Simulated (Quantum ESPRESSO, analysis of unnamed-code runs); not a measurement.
## Vibrations at H_P in AlP (F-43m) from displaced atoms (Quantum ESPRESSO)

Aim: the highest vibrational modes at H_P in AlP (F-43m), charge +1, from forces under small displacements. Model: a cell of 54 host atoms with 1 P taken out and 1 H put in.

Main program and level: Quantum ESPRESSO 7.5; Quantum ESPRESSO plane-wave DFT, PBE, PseudoDojo 0.4.1 SR PBE standard potentials; relaxation and finite-displacement force constants of a defect supercell.

**1. Starting point**

The cell holds 54 atoms: 27 Al, 26 P and 1 H. Cell: a = 11.681 Å, b = 11.681 Å, c = 11.681 Å, α = 60.0°, β = 60.0°, γ = 60.0°. It derives from AlP. Nearest the centre at fractional (0.417, 0.417, 0.417): H28 at 0.01 Å, Al33 at 2.36 Å, Al29 at 2.37 Å, Al27 at 2.38 Å, Al45 at 2.38 Å, P34 at 3.86 Å, P16 at 3.87 Å, P26 at 3.89 Å. The cell carries charge +1.

The host's cell was relaxed beforehand at this level; the supercell's shortest repeat is 11.7 Å, and it is sampled at the zone centre.

**2. Relaxation**

Harmonic modes want a structure without forces; the start is slightly displaced and has no symmetry.

Contents of pw.in:

```
&CONTROL
  calculation = 'relax'
  prefix = 'pwscf'
  outdir = './tmp'
  pseudo_dir = './pseudo'
  tprnfor = .true.
  disk_io = 'low'
  nstep = 90
  forc_conv_thr = 0.00047
  etot_conv_thr = 0.0001
/
&SYSTEM
  ibrav = 0
  nat = 54
  ntyp = 3
  ecutwfc = 72
  nbnd = 114
  occupations = 'smearing'
  smearing = 'fd'
  degauss = 0.00073499
  nspin = 2
  starting_magnetization(1) = 0.1667
  starting_magnetization(2) = 0.1
  starting_magnetization(3) = 0.5
  tot_magnetization = 1
  tot_charge = 1
  nosym = .true.
/
&ELECTRONS
  conv_thr = 5d-08
  electron_maxstep = 100
  mixing_beta = 0.3
/
&IONS
  ion_dynamics = 'bfgs'
/
ATOMIC_SPECIES
Al    26.9815 Al.upf
P     30.9738 P.upf
H      1.0080 H.upf
CELL_PARAMETERS angstrom
   0.0000000000    8.2599258732    8.2599258732
   8.2599258732    0.0000000000    8.2599258732
   8.2599258732    8.2599258732    0.0000000000
ATOMIC_POSITIONS crystal
Al     0.0000212268   -0.0005190603    0.0005212942
P      0.0828287354    0.0820371041    0.0830122505
Al     0.0007153803   -0.0016092258    0.3350517798
P      0.0846655523    0.0826492201    0.4162239994
Al    -0.0009671401    0.0009140189    0.6659440797
P      0.0810659400    0.0847696979    0.7498263039
Al    -0.0011168835    0.3311056317   -0.0012249130
P      0.0826422639    0.4178503514    0.0817227239
Al    -0.0025972767    0.3313601821    0.3355911440
P      0.0838813113    0.4163244575    0.4160306112
Al     0.0000670679    0.3314892778    0.6657320003
P      0.0842978104    0.4142357091    0.7509621116
Al     0.0003026460    0.6653042041    0.0013034033
P      0.0835929736    0.7498561873    0.0832742957
Al     0.0024152936    0.6667189922    0.3310563102
P      0.0856268298    0.7479232501    0.4159338066
Al     0.0030909599    0.6649599680    0.6672084570
P      0.0850135797    0.7493670202    0.7484550749
Al     0.3340644311   -0.0008518930    0.0005090652
P      0.4167534829    0.0820195165    0.0858588697
Al     0.3328437607    0.0007206916    0.3329815408
P      0.4170404869    0.0826032218    0.4152408365
Al     0.3323553557   -0.0014255448    0.6697243639
P      0.4161664739    0.0802152979    0.7516749674
Al     0.3348069221    0.3341424799   -0.0016502616
P      0.4154089134    0.4172550873    0.0839968681
Al     0.3345552267    0.3313341479    0.3348781646
H      0.4171528989    0.4159611156    0.4168207351
Al     0.3324904344    0.3341553093    0.6654864231
P      0.4187212833    0.4157980567    0.7500630678
Al     0.3336535436    0.6657292543    0.0008935676
P      0.4162361450    0.7514899422    0.0837540494
Al     0.3332873606    0.6636468659    0.3340088759
P      0.4174211448    0.7476112561    0.4153592595
Al     0.3344674058    0.6640221874    0.6696090653
P      0.4178673683    0.7496946090    0.7491723113
Al     0.6672776940    0.0006646433   -0.0009849961
P      0.7485174521    0.0846720882    0.0829387291
Al     0.6659130894    0.0012254443    0.3321719698
P      0.7518366712    0.0818466881    0.4165952656
Al     0.6659412261    0.0005100455    0.6663188015
P      0.7511160923    0.0828761570    0.7468292752
Al     0.6677826686    0.3290464256    0.0004214365
P      0.7492524953    0.4188288168    0.0825454180
Al     0.6662865446    0.3359819057    0.3309225679
P      0.7483824658    0.4177867697    0.4181646993
Al     0.6669239039    0.3350711263    0.6646385558
P      0.7497261523    0.4154998905    0.7501808861
Al     0.6672163846    0.6683997827   -0.0028700629
P      0.7510290653    0.7489951321    0.0840583787
Al     0.6664918654    0.6658240901    0.3329148752
P      0.7493797030    0.7500756401    0.4166054803
Al     0.6686876772    0.6676494195    0.6631804264
P      0.7499586550    0.7506539286    0.7481271139
K_POINTS gamma
```

The run is started by

```sh
$ OMP_NUM_THREADS=1 mpirun -n 4 pw.x -in pw.in > pw.out
```

The log of the run:

```text
[shortened: banners, details of potentials and solvers, and blank lines are left out]
     gamma-point specific algorithms are used
     bravais-lattice index     =            0
     lattice parameter (alat)  =      22.0745  a.u.
     unit-cell volume          =    7605.9777 (a.u.)^3
     number of atoms/cell      =           54
     number of atomic types    =            3
     number of electrons       =       211.00 (up: 106.00, down: 105.00)
     number of Kohn-Sham states=          114
     kinetic-energy cutoff     =      72.0000  Ry
     charge density cutoff     =     288.0000  Ry
     scf convergence threshold =      5.0E-08
     mixing beta               =       0.3000
     number of iterations used =            8  plain     mixing
     energy convergence thresh.=      1.0E-04
     force convergence thresh. =      4.7E-04
     Exchange-correlation= PBE
                           (   1   4   3   4   0   0   0)
     nstep                     =           90
     crystal axes: (cart. coord. in units of alat)
               a(1) = (   0.000000   0.707107   0.707107 )
               a(2) = (   0.707107   0.000000   0.707107 )
               a(3) = (   0.707107   0.707107   0.000000 )
     PseudoPot. # 1 for Al read from file:
     Al.upf
     Pseudo is Norm-conserving + core correction, Zval =  3.0
     PseudoPot. # 2 for P  read from file:
     P.upf
     Pseudo is Norm-conserving + core correction, Zval =  5.0
     PseudoPot. # 3 for H  read from file:
     H.upf
     Pseudo is Norm-conserving, Zval =  1.0
     atomic species   valence    mass     pseudopotential
     Al                3.00    26.98150     Al( 1.00)
     P                 5.00    30.97380     P ( 1.00)
     H                 1.00     1.00800     H ( 1.00)
     Starting magnetic structure
     atomic species   magnetization
     Al              0.167
     P               0.100
     H               0.500
     No symmetry found
     site n.     atom                  positions (alat units)
         1        Al     tau(   1) = (   0.0000016   0.0003836  -0.0003520  )
         2        P      tau(   2) = (   0.1167075   0.1172673   0.1165778  )
         3        Al     tau(   3) = (   0.2357795   0.2374232  -0.0006320  )
         4        P      tau(   4) = (   0.3527566   0.3541824   0.1183094  )
[...]
number of k points=     1  Fermi-Dirac smearing, width (Ry)=  0.0007
                       cart. coord. in units 2pi/alat
        k(    1) = (   0.0000000   0.0000000   0.0000000), wk =   1.0000000
     Dense  grid:   313777 G-vectors     FFT dimensions: ( 120, 120, 120)
     Generating pointlists ...
     new r_m :   0.0823 (alat units)  1.8169 (a.u.) for type    1
     new r_m :   0.0823 (alat units)  1.8169 (a.u.) for type    2
     new r_m :   0.0834 (alat units)  1.8415 (a.u.) for type    3
     starting charge     211.9303, renormalised to     211.0000
     Self-consistent Calculation
     iteration #  1     ecut=    72.00 Ry     beta= 0.30
     total energy              =    -487.93257516 Ry
     estimated scf accuracy    <       3.17820991 Ry
     total magnetization       =     1.00 Bohr mag/cell
     absolute magnetization    =     1.36 Bohr mag/cell
     iteration #  2     ecut=    72.00 Ry     beta= 0.30
     total energy              =    -488.01060045 Ry
     estimated scf accuracy    <       1.00152923 Ry
     total magnetization       =     1.00 Bohr mag/cell
[...]
c_bands:  3 eigenvalues not converged
[...]
c_bands:  2 eigenvalues not converged
[...]
c_bands:  2 eigenvalues not converged
[...]
[... 397 further cycles ...]
[...]
iteration #  7     ecut=    72.00 Ry     beta= 0.30
     total energy              =    -488.39980507 Ry
     estimated scf accuracy    <          7.7E-10 Ry
     total magnetization       =     1.00 Bohr mag/cell
     absolute magnetization    =     1.15 Bohr mag/cell
     iteration #  8     ecut=    72.00 Ry     beta= 0.30
     Magnetic moment per site  (integrated on atomic sphere of radius R)
     atom   1 (R=0.066)  charge=  0.3771  magn=  0.0000
     atom   2 (R=0.082)  charge=  2.8502  magn= -0.0006
     atom   3 (R=0.066)  charge=  0.3681  magn=  0.0018
     atom   4 (R=0.082)  charge=  2.8505  magn= -0.0006
[...]
End of self-consistent calculation
 ------ SPIN UP ------------
          k = 0.0000 0.0000 0.0000 ( 39172 PWs)   bands (ev):
    -6.6044  -5.6287  -5.6207  -5.5959  -5.5824  -5.5606  -5.5596  -5.5383
    -5.4008  -5.2349  -5.2024  -5.2008  -5.1865  -5.1822  -4.9433  -4.6057
    -4.5954  -4.5604  -4.5308  -4.5227  -4.5189  -4.5167  -4.5049  -4.4812
    -4.4742  -4.4730  -1.1675  -0.1866  -0.1520  -0.1379  -0.1298  -0.1220
[...]
------ SPIN DOWN ----------
          k = 0.0000 0.0000 0.0000 ( 39172 PWs)   bands (ev):
    -6.5946  -5.6101  -5.6071  -5.5835  -5.5748  -5.5537  -5.5525  -5.5379
    -5.3918  -5.2196  -5.1949  -5.1941  -5.1773  -5.1771  -4.9350  -4.5974
    -4.5757  -4.5461  -4.5228  -4.5175  -4.5167  -4.5120  -4.5015  -4.4789
    -4.4726  -4.4688  -1.0270  -0.1488  -0.1446  -0.1346  -0.1258  -0.1126
[...]
the spin up/dw Fermi energies are     6.5339    5.6513 ev
!    total energy              =    -488.39980507 Ry
     estimated scf accuracy    <          1.4E-10 Ry
     smearing contrib. (-TS)   =      -0.00000000 Ry
     internal energy E=F+TS    =    -488.39980507 Ry
     The total energy is F=E-TS. E is the sum of the following terms:
     one-electron contribution =      70.32427566 Ry
     hartree contribution      =      55.28648898 Ry
     xc contribution           =    -165.64529222 Ry
     ewald contribution        =    -448.36527750 Ry
     total magnetization       =     1.00 Bohr mag/cell
     absolute magnetization    =     1.15 Bohr mag/cell
     convergence has been achieved in   8 iterations
     Forces acting on atoms (cartesian axes, Ry/au):
     atom    1 type  1   force =     0.00009284   -0.00015124    0.00056274
     atom    2 type  2   force =    -0.00026753    0.00002318   -0.00029600
     atom    3 type  1   force =    -0.00020615   -0.00003656    0.00049908
     atom    4 type  2   force =     0.00025517    0.00040646   -0.00014732
[...]
Total force =     0.002699     Total SCF correction =     0.000017
     Energy error            =      1.9E-05 Ry
     Gradient error          =      9.1E-04 Ry/Bohr
     number of scf cycles    =  38
     number of bfgs steps    =  37
     energy             old  =    -488.3997864518 Ry
     energy             new  =    -488.3998050731 Ry
     CASE: energy            _new < energy            _old
     new trust radius        =       0.0027975441 bohr
     new conv_thr            =       0.0000000005 Ry
ATOMIC_POSITIONS (crystal)
Al              -0.0023079882       -0.0030506025        0.0025851727
P                0.0808382041        0.0802081005        0.0859705307
Al              -0.0018927978       -0.0025114556        0.3351923719
P                0.0809730916        0.0802804514        0.4186941489
[...]
Generating pointlists ...
     Self-consistent Calculation
     iteration #  1     ecut=    72.00 Ry     beta= 0.30
     total energy              =    -488.39981592 Ry
     estimated scf accuracy    <       0.00000333 Ry
     total magnetization       =     1.00 Bohr mag/cell
     absolute magnetization    =     1.15 Bohr mag/cell
     iteration #  2     ecut=    72.00 Ry     beta= 0.30
     total energy              =    -488.39981623 Ry
     estimated scf accuracy    <       0.00000074 Ry
     total magnetization       =     1.00 Bohr mag/cell
[...]
iteration #  6     ecut=    72.00 Ry     beta= 0.30
     total energy              =    -488.39981633 Ry
     estimated scf accuracy    <          1.2E-09 Ry
     total magnetization       =     1.00 Bohr mag/cell
     absolute magnetization    =     1.15 Bohr mag/cell
     iteration #  7     ecut=    72.00 Ry     beta= 0.30
     Magnetic moment per site  (integrated on atomic sphere of radius R)
     atom   1 (R=0.066)  charge=  0.3771  magn=  0.0000
     atom   2 (R=0.082)  charge=  2.8502  magn= -0.0006
     atom   3 (R=0.066)  charge=  0.3681  magn=  0.0018
     atom   4 (R=0.082)  charge=  2.8504  magn= -0.0006
[...]
End of self-consistent calculation
 ------ SPIN UP ------------
          k = 0.0000 0.0000 0.0000 ( 39172 PWs)   bands (ev):
    -6.6045  -5.6298  -5.6216  -5.5972  -5.5818  -5.5597  -5.5590  -5.5379
    -5.4005  -5.2355  -5.2028  -5.2005  -5.1867  -5.1819  -4.9428  -4.6058
    -4.5965  -4.5604  -4.5309  -4.5219  -4.5186  -4.5172  -4.5057  -4.4802
    -4.4735  -4.4730  -1.1666  -0.1868  -0.1519  -0.1381  -0.1296  -0.1219
[...]
------ SPIN DOWN ----------
          k = 0.0000 0.0000 0.0000 ( 39172 PWs)   bands (ev):
    -6.5947  -5.6112  -5.6080  -5.5848  -5.5742  -5.5529  -5.5519  -5.5374
    -5.3916  -5.2202  -5.1953  -5.1939  -5.1776  -5.1768  -4.9345  -4.5975
    -4.5768  -4.5461  -4.5229  -4.5167  -4.5164  -4.5126  -4.5022  -4.4779
    -4.4718  -4.4689  -1.0262  -0.1491  -0.1446  -0.1348  -0.1254  -0.1126
[...]
the spin up/dw Fermi energies are     6.5336    5.6510 ev
!    total energy              =    -488.39981633 Ry
     estimated scf accuracy    <          4.2E-10 Ry
     smearing contrib. (-TS)   =      -0.00000000 Ry
     internal energy E=F+TS    =    -488.39981633 Ry
     The total energy is F=E-TS. E is the sum of the following terms:
     one-electron contribution =      70.31512513 Ry
     hartree contribution      =      55.29109256 Ry
     xc contribution           =    -165.64541704 Ry
     ewald contribution        =    -448.36061698 Ry
     total magnetization       =     1.00 Bohr mag/cell
     absolute magnetization    =     1.15 Bohr mag/cell
     convergence has been achieved in   7 iterations
     Forces acting on atoms (cartesian axes, Ry/au):
     atom    1 type  1   force =     0.00018202   -0.00013324    0.00023596
     atom    2 type  2   force =    -0.00006119    0.00010053   -0.00002869
     atom    3 type  1   force =    -0.00016066   -0.00002011    0.00042312
     atom    4 type  2   force =     0.00019158    0.00027076   -0.00004349
[...]
Total force =     0.001994     Total SCF correction =     0.000039
     Energy error            =      1.1E-05 Ry
     Gradient error          =      4.6E-04 Ry/Bohr
     bfgs converged in  39 scf cycles and  38 bfgs steps
     (criteria: energy <  1.0E-04 Ry, force <  4.7E-04 Ry/Bohr)
     End of BFGS Geometry Optimization
     Final energy             =    -488.3998163320 Ry
Begin final coordinates
ATOMIC_POSITIONS (crystal)
Al              -0.0023079882       -0.0030506025        0.0025851727
P                0.0808382041        0.0802081005        0.0859705307
Al              -0.0018927978       -0.0025114556        0.3351923719
P                0.0809730916        0.0802804514        0.4186941489
[...]
End final coordinates
   JOB DONE.
```

The job ended after 68 min (4 MPI ranks of Intel Xeon Platinum 8223CL at 3.00GHz (Skylake/Cascade Lake), shared host; peak memory 1.8 GiB; 4.5 h of CPU time).

(Continued in part 2 of 2.)

[Logs are printed without paths, hosts, clocks, repeated set-up lines and the standing remarks that a program may print on its own settings, such as how far it seeks lower states.]

[Hosts, paths, dates, database ids (printed as entryN), source tags and the programs' standing remarks are cut or masked in the printed files.]
